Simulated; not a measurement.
**LaCuSeO (P4/nmm): a sound gap and some common mistakes**

Aim: a reference run on LaCuSeO (P4/nmm), then inputs with one mistake each.

Calculated with an electronic-structure code; DFT, r2SCAN, plane waves, PAW; PAW set soft_1.

## Step 1: Starting point

Symmetry: P4/nmm, No. 129, tetragonal system. Conventional cell: a = 4.067 Å, b = 4.067 Å, c = 8.797 Å, α = 90.00°, β = 90.00°, γ = 90.00°. La has 4 O at 2.38 Å and 4 Se at 3.33 Å nearest. Nearest to Cu lie 4 Se at 2.52 Å. Nearest to Se lie 4 Cu at 2.52 Å and 4 La at 3.33 Å. O has 4 La at 2.38 Å nearest. Farther neighbours and most contacts between anions are not listed.

Coordinates:

```cif
data_structure
_symmetry_space_group_name_H-M 'P 1'
_symmetry_Int_Tables_number 1
_cell_length_a 4.0671
_cell_length_b 4.0671
_cell_length_c 8.7975
_cell_angle_alpha 90.000
_cell_angle_beta 90.000
_cell_angle_gamma 90.000
_cell_volume 145.52
loop_
_atom_site_label
_atom_site_type_symbol
_atom_site_fract_x
_atom_site_fract_y
_atom_site_fract_z
_atom_site_occupancy
La1 La 0.50000 0.00000 0.13980 1
La2 La 0.00000 0.50000 0.86020 1
Cu3 Cu 0.50000 0.50000 0.50000 1
Cu4 Cu 0.00000 0.00000 0.50000 1
Se5 Se 0.50000 0.00000 0.66980 1
Se6 Se 0.00000 0.50000 0.33020 1
O7 O 0.50000 0.50000 0.00000 1
O8 O 0.00000 0.00000 0.00000 1
```

The cell and positions come from the Crystallography Open Database and are kept as given unless a step says otherwise. Spin-orbit coupling is left out unless a step names it.

## Step 2: The sound run: r2SCAN bands

The cheap functional maps the bands first; the places of the edges decide which points the dearer methods must see.

input.yaml

```yaml
crystal:
  lattice:
    - [4.06712, 0.0, 0.0]
    - [0.0, 4.06712, 0.0]
    - [0.0, 0.0, 8.7975]
  atoms:
    - { symbol: La, position: [0.5, 0.0, 0.1398] }
    - { symbol: La, position: [0.0, 0.5, 0.8602] }
    - { symbol: Cu, position: [0.5, 0.5, 0.5] }
    - { symbol: Cu, position: [0.0, 0.0, 0.5] }
    - { symbol: Se, position: [0.5, 0.0, 0.6698] }
    - { symbol: Se, position: [0.0, 0.5, 0.3302] }
    - { symbol: O, position: [0.5, 0.5, 0.0] }
    - { symbol: O, position: [0.0, 0.0, 0.0] }
kpoints:
  mp_grid: { grid: [6, 6, 4] }
  band_path:
    path:
      - [[0.0, 0.0, 0.0], [0.0, 0.5, 0.0], [0.5, 0.5, 0.0], [0.0, 0.0, 0.0], [0.0, 0.0, 0.5], [0.0, 0.5, 0.5], [0.5, 0.5, 0.5], [0.0, 0.0, 0.5]]
      - [[0.0, 0.5, 0.0], [0.0, 0.5, 0.5]]
      - [[0.5, 0.5, 0.0], [0.5, 0.5, 0.5]]
    npoints: 10
hamiltonian:
  xc: r2scan
  pseudopotentials: { kind: paw, paw: { folder: soft_1 } }
scf:
  occupations: { method: fermi_dirac, width: 0.02 }
  n_extra_bands: 6
output:
  eigenvalues: true
  forces: true
  stress: true
  write_density: true
  write_potential: true
  elf: true
  volumetric_format: npy
```

Command:

```console
$ dft run input.yaml --threads 3 --pin off --max-ram 92160MiB --backend cuda --events-out ev --progress --plain --runs-dir out --devices 1 --max-vram 13GiB
```

Numbers of over 12 decimals in the logs are rounded to 6 here.

Log:

```text
scf.n_extra_bands = 6 over 52 filled bands (N_el = 104.0): the run solves 58 bands
GPUs: using 1 of 1 available (devices: 1).
Engine: dft, x86_64-unknown-linux-gnu
Pseudopotentials: kind: paw
Pseudopotential: La, paw, valence charge 11, recommended cutoff 500 eV (meta_gga), soft_1/La.paw
Pseudopotential: Cu, paw, valence charge 19, recommended cutoff 500 eV (meta_gga), soft_1/Cu.paw
Pseudopotential: Se, paw, valence charge 16, recommended cutoff 500 eV (meta_gga), soft_1/Se.paw
Pseudopotential: O, paw, valence charge 6, recommended cutoff 500 eV (meta_gga), soft_1/O.paw
Functional definition: r2SCAN
  parameter k0 = 0.174
  parameter k1 = 0.065
  parameter a1 = 4.9479
  exchange = r2scan_x(k0 = k0, k1 = k1, a1 = a1)
  correlation = r2scan_c
device memory: the entry about to start is reckoned to put 4.1 GiB on a device that reports 58.4 GiB free (of which the cap on the GPU budget leaves the run 13.0 GiB)
GPU FFT provider: cuFFT
GPU libraries: cuBLAS 13.8.2, cuFFT 12.4.0, cuSOLVER 12.3.4
Crystal: 8 atoms, lattice volume = 145.524 Å³
Basis set: ecut = 500 eV, 3729 PW (Γ), exchange–correlation on 120×120×288 points (64 copies of the dense FFT grid, shifted against one another)
Bands: 58, of which v1, the nominal top of the filled ones, is band 52 counted from 1 (51 counted from 0)
Symmetry: 16 space group operations
Space group: P4/nmm (ITA 129), of the structure as read, at distance tolerance 5.3e-5 Å
k-points: 30 of 144
Non-local potential: La, projectors of the file, l = 0: 3, l = 1: 2, l = 2: 2, l = 3: 3
Non-local potential: Cu, projectors of the file, l = 0: 3, l = 1: 2, l = 2: 3, l = 3: 1
Non-local potential: Se, projectors of the file, l = 0: 2, l = 1: 2, l = 2: 3, l = 3: 1
Non-local potential: O, projectors of the file, l = 0: 2, l = 1: 2, l = 2: 1
PAW form: soft (Blöchl's): semilocal exchange-correlation on the pseudo side does not see the compensation charge
PAW frozen core: La, regenerated for the run's functional (the file was generated under x = pbe(κ = 0.804, μ = 0.219515), c = pbe(β = 0.066725))
PAW frozen core: Cu, regenerated for the run's functional (the file was generated under x = pbe(κ = 0.804, μ = 0.219515), c = pbe(β = 0.066725))
PAW frozen core: Se, regenerated for the run's functional (the file was generated under x = pbe(κ = 0.804, μ = 0.219515), c = pbe(β = 0.066725))
PAW frozen core: O, regenerated for the run's functional (the file was generated under x = pbe(κ = 0.804, μ = 0.219515), c = pbe(β = 0.066725))
PAW one-centre angular grid: La, 974 points (default); XC on 160 Gauss nodes
PAW one-centre angular grid: Cu, 590 points (default); XC on 160 Gauss nodes
PAW one-centre angular grid: Se, 590 points (default); XC on 160 Gauss nodes
[...]
SCF iter   9: F=—  HF=-37898.266196 eV  |F-HF|=—  |Δ(HF+E_count)|=   3.11e-4  Δρ=1.28e-4  dr2=1.92e-5  dr2_τ=5.11e-7  ethr=6.98e-8  ⟨swp⟩=2.0  Hψ=2815  notcnv=0  defer=53
SCF iter  10: F=—  HF=-37898.266203 eV  |F-HF|=—  |Δ(HF+E_count)|=   7.29e-6  Δρ=2.10e-5  dr2=1.08e-6  dr2_τ=3.45e-8  ethr=1.84e-8  ⟨swp⟩=2.0  Hψ=2591  notcnv=0  defer=53
SCF iter  11: F=—  HF=-37898.266204 eV  |F-HF|=—  |Δ(HF+E_count)|=   2.17e-7  Δρ=7.24e-6  dr2=8.67e-8  dr2_τ=6.86e-9  ethr=9.62e-11  ⟨swp⟩=19.2  Hψ=18895  notcnv=0
SCF iter  12: F=-37898.266204 eV  HF=-37898.266204 eV  |F-HF|=3.96e-9  |Δ(HF+E_count)|=   2.03e-8  Δρ=2.33e-6  dr2=6.79e-9  dr2_τ=3.19e-10  ethr=8.34e-11  ⟨swp⟩=11.0  Hψ=19166  notcnv=0
SCF 1 converged in 12 iterations: F = -37898.266204 eV  dr2 = 6.79e-9
[...]
device memory: the entry about to start is reckoned to put 2.7 GiB on a device that reports 59.4 GiB free (of which the cap on the GPU budget leaves the run 13.0 GiB)
NSCF: frozen V_eff on 93 k-points
SCF converged after 12 iterations
Free energy (F): -37898.266204 eV
Harris-Foulkes:  -37898.266204 eV  (|F-HF|=3.96e-9)
Internal energy: -37898.266204 eV  (E = F + TS)
E sigma→0 (E₀):  -37898.266204 eV
Fermi energy:    12.558688 eV
--- Per-component energies (eV) ---
  E_band       = -1666.828012
  E_kinetic    = 1455.986929
  E_local      = -20631.929137  (includes V_loc(G=0)·N_el)
  E_nonlocal   = 1385.693072
  E_hartree    = 9602.914939
  E_xc         = -700.803715
  E_vxc        = -897.576531  (∫ρ·V_xc dr)
  E_paw        = -19168.969207  (= ΣΔE_a)
  E_vpaw       = -2234.554268  (= ΣTr[D̂ρ^β])
  E_aug_tail   = 0.001355  (compensation charges beyond the density's cutoff)
  E_vtau       = 49.725615  (kinetic-family band-sum trace: ∫τ·v_τ [+ j·A + Jᵃ·Aᵃ] dr)
  E_ewald      = -9837.101271
  E_core_change = -4.059170  (= ΣΔE_core)
  E_smearing   = -0.000000  (= −TS)
  E_closure    = 0.000000  (closes the sum)
  Σ components = -37898.266204   (vs F -37898.266204, Δ=0.00e0)
--- Forces (eV/Å), atoms counted from 1 ---
  atom   1  La     0.00000000     0.00000000     0.01444148
  atom   2  La     0.00000000     0.00000000    -0.01444148
  atom   3  Cu     0.00000000     0.00000000     0.00000000
  atom   4  Cu     0.00000000     0.00000000    -0.00000000
  atom   5  Se     0.00000000     0.00000000    -0.22433585
  atom   6  Se     0.00000000     0.00000000     0.22433585
  atom   7  O      0.00000000     0.00000000     0.00000000
  atom   8  O      0.00000000     0.00000000    -0.00000000
  max |Σ_I F_I| component: 0.00e0 eV/Å
--- Stress (GPa, compression-positive) ---
       -0.569926       0.000000       0.000000
        0.000000      -0.569926       0.000000
        0.000000       0.000000      -0.228953
  P = ⅓ Tr σ = -0.4563 GPa (-4.563 kbar)
--- Band table (eV; the first three rows and the last of 30) ---
  k-point 0: bands = [... 48 lower, 10.3097, 11.0773, 11.6084, 11.6084, 13.4971, 13.6465, 14.0508, 14.1630, ... 2 higher]
  k-point 1: bands = [... 48 lower, 10.3097, 10.8590, 11.5573, 11.5573, 13.5356, 13.9026, 14.0742, 14.1017, ... 2 higher]
  k-point 2: bands = [... 48 lower, 10.3097, 10.6443, 11.5047, 11.5047, 13.5919, 13.9669, 14.1322, 14.1740, ... 2 higher]
  k-point 29: bands = [... 48 lower, 9.7763, 9.7763, 10.4419, 10.4419, 14.5213, 14.5213, 14.8691, 14.8691, ... 2 higher]
```

Run time: 15 s. Hardware: 1 × NVIDIA H100 80GB HBM3 (shared by 6 runs) with 3 threads of AMD EPYC 7R13 (Zen 3), shared host; peak memory 1.3 GiB; 14 s of CPU time.

This step gave:

```yaml
pressure: -0.4563 GPa
filled_bands: 52
gap: 1.889 eV
valence_top_at: Γ
conduction_bottom_at: Γ
least_direct_gap: 1.889 eV
```

The gap is direct, at Γ.

## Step 3: Faulty input 1

input.yaml, the sections that differ from step 2:

```yaml
kpoints:
  mp_grid: { grid: [1, 1, 1] }
output:
  eigenvalues: true
  forces: true
  stress: true
# crystal, hamiltonian, scf: as in step 2
```

Log:

```text
[...]
GPUs: using 1 of 1 available (devices: 1).
[...]
GPU FFT provider: cuFFT
GPU libraries: cuBLAS 13.8.2, cuFFT 12.4.0, cuSOLVER 12.3.4
Crystal: 8 atoms, lattice volume = 145.524 Å³
Basis set: ecut = 500 eV, 3729 PW (Γ), exchange–correlation on 120×120×288 points (64 copies of the dense FFT grid, shifted against one another)
Bands: 58, of which v1, the nominal top of the filled ones, is band 52 counted from 1 (51 counted from 0)
Symmetry: 16 space group operations
[...]
k-points: 1
[...]
GPU buffer pool allocated for 64800 grid points (all kernels)
[...]
iter 1 solved again at ethr=3.09e-3 eV; its pass at ethr=3.10e-3 eV (dr2=3.21e0 eV) is discarded
[...]
SCF iter  12: F=-37892.575365 eV  HF=-37892.575365 eV  |F-HF|=4.29e-9  |Δ(HF+E_count)|=   4.97e-8  Δρ=2.15e-6  dr2=8.85e-9  dr2_τ=4.37e-10  ethr=9.62e-11  ⟨swp⟩=10.0  Hψ=287  notcnv=0
SCF 1 converged in 12 iterations: F = -37892.575365 eV  dr2 = 8.85e-9
[...]
SCF converged after 12 iterations
Free energy (F): -37892.575365 eV
[...]
Internal energy: -37892.575365 eV  (E = F + TS)
E sigma→0 (E₀):  -37892.575365 eV
Fermi energy:    12.657468 eV
[...]
--- Forces (eV/Å), atoms counted from 1 ---
  atom   1  La     0.00000000    -0.00000000    -1.17270682
  atom   2  La     0.00000000     0.00000000     1.17270682
  atom   3  Cu    -0.00000000     0.00000000     0.00000000
  atom   4  Cu    -0.00000000     0.00000000    -0.00000000
  atom   5  Se     0.00000000     0.00000000     1.80378080
  atom   6  Se     0.00000000    -0.00000000    -1.80378080
  atom   7  O     -0.00000000     0.00000000     0.00000000
  atom   8  O     -0.00000000    -0.00000000    -0.00000000
  max |Σ_I F_I| component: 2.22e-16 eV/Å
--- Stress (GPa, compression-positive) ---
        4.637258       0.000000       0.000000
        0.000000       4.637258       0.000000
        0.000000       0.000000       4.756775
  P = ⅓ Tr σ = 4.6771 GPa (46.771 kbar)
--- Band table (eV) ---
  k-point 0: bands = [... 48 lower, 10.0044, 11.1958, 11.7523, 11.7523, 13.5488, 13.7606, 14.0050, 14.2181, ... 2 higher]
```

Wall time 8.8 s (1 × NVIDIA H100 80GB HBM3 (shared by 6 runs) with 3 threads); peak memory 0.91 GiB.

It printed:

```
Fermi energy     : 12.66 eV
pressure         : 4.677 GPa
gap              : 1.796 eV
least direct gap : 1.796 eV
```

Q: What is the fault?

The run ended normally, though the input holds a fault or crude settings.

The fault: gap read at the zone centre alone. One k point gives a poor density, and only the levels at Γ. The gap by band count reads 1.80 eV against 1.89 eV.

## Step 4: Faulty input 2

input.yaml, as its differences from that of step 3:

```diff
@@ -15,3 +15,12 @@
 kpoints:
-  mp_grid: { grid: [1, 1, 1] }
+  mp_grid: { grid: [6, 6, 4] }
+  band_path:
+    path:
+      - [0.0, 0.0, 0.0]
+      - [0.0, 0.5, 0.0]
+      - [0.5, 0.5, 0.0]
+      - [0.0, 0.0, 0.5]
+      - [0.0, 0.5, 0.5]
+      - [0.5, 0.5, 0.5]
+    npoints: 1
 hamiltonian:
@@ -22,2 +31,3 @@
   n_extra_bands: 6
+  max_iter: 60
 output:
@@ -26 +36,3 @@
   stress: true
+basis:
+  ecutwfc: 60
```

Log:

```text
Warning: basis.ecutwfc = 60 eV is below the records' recommended 500 eV, and the density's cutoff is lower with it unless basis.ecutrho_ratio is high enough to keep the records' density cutoff: compare with a run at a higher cutoff
[...]
GPUs: using 1 of 1 available (devices: 1).
[...]
GPU FFT provider: cuFFT
GPU libraries: cuBLAS 13.8.2, cuFFT 12.4.0, cuSOLVER 12.3.4
Crystal: 8 atoms, lattice volume = 145.524 Å³
Basis set: ecut = 60 eV, 159 PW (Γ), exchange–correlation on 48×48×96 points (64 copies of the dense FFT grid, shifted against one another)
Bands: 58, of which v1, the nominal top of the filled ones, is band 52 counted from 1 (51 counted from 0)
Symmetry: 16 space group operations
[...]
k-points: 30 of 144
[...]
GPU buffer pool allocated for 3456 grid points (all kernels)
GPU transforms: local potential and band sums: the whole-box path, slower on large boxes, on 12×12×24 (no pruned transform is built for box sides of 12 points)
[...]
SCF iter   1: F=—  HF=-35739.615593 eV  |F-HF|=—  |Δ(HF+E_count)|=         —  Δρ=2.12e0  dr2=5.28e3  dr2_τ=3.16e1  ethr=3.10e-3  ⟨swp⟩=5.1  Hψ=9540  notcnv=0
[...]
SCF iter  10: F=-32114.327522 eV  HF=-32114.327522 eV  |F-HF|=1.14e-8  |Δ(HF+E_count)|=   6.63e-7  Δρ=3.52e-6  dr2=2.19e-8  dr2_τ=3.21e-10  ethr=9.62e-11  ⟨swp⟩=9.8  Hψ=11815  notcnv=0
the search or the solves at the SCF's close seem to have found levels that the self-consistency loop had missed (the run counts 2). By its estimate they hold under 1e-12 electrons; where the run keeps them, the occupations were computed again with them
SCF 1 converged in 10 iterations: F = -32114.327522 eV  dr2 = 2.19e-8
[...]
NSCF: frozen V_eff on 6 k-points
SCF converged after 10 iterations
Free energy (F): -32114.327522 eV
[...]
Internal energy: -32114.317864 eV  (E = F + TS)
E sigma→0 (E₀):  -32114.322693 eV
Entropy (-TS):   -0.009658 eV (-1.207 meV/atom)
Fermi energy:    18.817954 eV
[...]
--- Forces (eV/Å), atoms counted from 1 ---
  atom   1  La     0.00000000     0.00000000    14.88340950
  atom   2  La     0.00000000     0.00000000   -14.88340950
  atom   3  Cu     0.00000000     0.00000000    -0.00000000
  atom   4  Cu     0.00000000     0.00000000     0.00000000
  atom   5  Se     0.00000000     0.00000000     8.87330386
  atom   6  Se     0.00000000     0.00000000    -8.87330386
  atom   7  O      0.00000000     0.00000000     0.00000000
  atom   8  O     -0.00000000     0.00000000    -0.00000000
  max |Σ_I F_I| component: 1.78e-15 eV/Å
--- Stress (GPa, compression-positive) ---
     -360.396256       0.000000       0.000000
        0.000000    -360.396256       0.000000
        0.000000       0.000000     -75.377386
  P = ⅓ Tr σ = -265.3900 GPa (-2653.900 kbar)
--- Band table (eV; the first three rows and the last of 30) ---
  k-point 0: bands = [... 48 lower, 15.2818, 15.8586, 16.1908, 17.3833, 19.4247, 19.4366, 19.4366, 19.9469, ... 2 higher]
  k-point 1: bands = [... 48 lower, 15.4023, 16.5891, 17.3348, 18.1172, 19.4717, 19.4717, 19.6506, 20.5076, ... 2 higher]
  k-point 2: bands = [... 48 lower, 15.0857, 15.0857, 16.5023, 17.0539, 18.0523, 18.3070, 18.3070, 19.4294, ... 2 higher]
  k-point 29: bands = [... 48 lower, 19.8900, 19.8900, 20.1366, 20.1366, 20.1945, 20.1945, 21.9208, 21.9208, ... 2 higher]
```

Wall time 13 s (1 × NVIDIA H100 80GB HBM3 (shared by 6 runs) with 3 threads); peak memory 0.97 GiB.

It printed:

| Item | Value |
| --- | --- |
| Fermi energy | 18.82 eV |
| pressure | -265.4 GPa |
| gap | -2.619 eV |
| least direct gap | 0.05789 eV |

What is the fault?

The run ended normally, though the input holds a fault or crude settings.

The fault: cutoff far too low. The basis can't hold the pseudo-orbitals, so levels and energy are far off. The gap by band count reads -2.62 eV (the bands overlap) against 1.89 eV.

[end of part 1 of 2]

[Paths, hosts, dates, memory and timing lines, banners, echoed tables and standing remarks are left out of the program output.]

[Logs are printed without paths, hosts, clocks, repeated set-up lines and the standing remarks that a program may print on its own settings, such as how far it seeks lower states.]

[Runs of the session that timed out or met a known fault of the program may be left out.]

[Cells called generated may have been cut or substituted from an entry of the Crystallography Open Database or the Materials Project.]

[Hosts, paths, dates, database ids (printed as entryN), source tags and the programs' standing remarks are cut or masked in the printed files.]
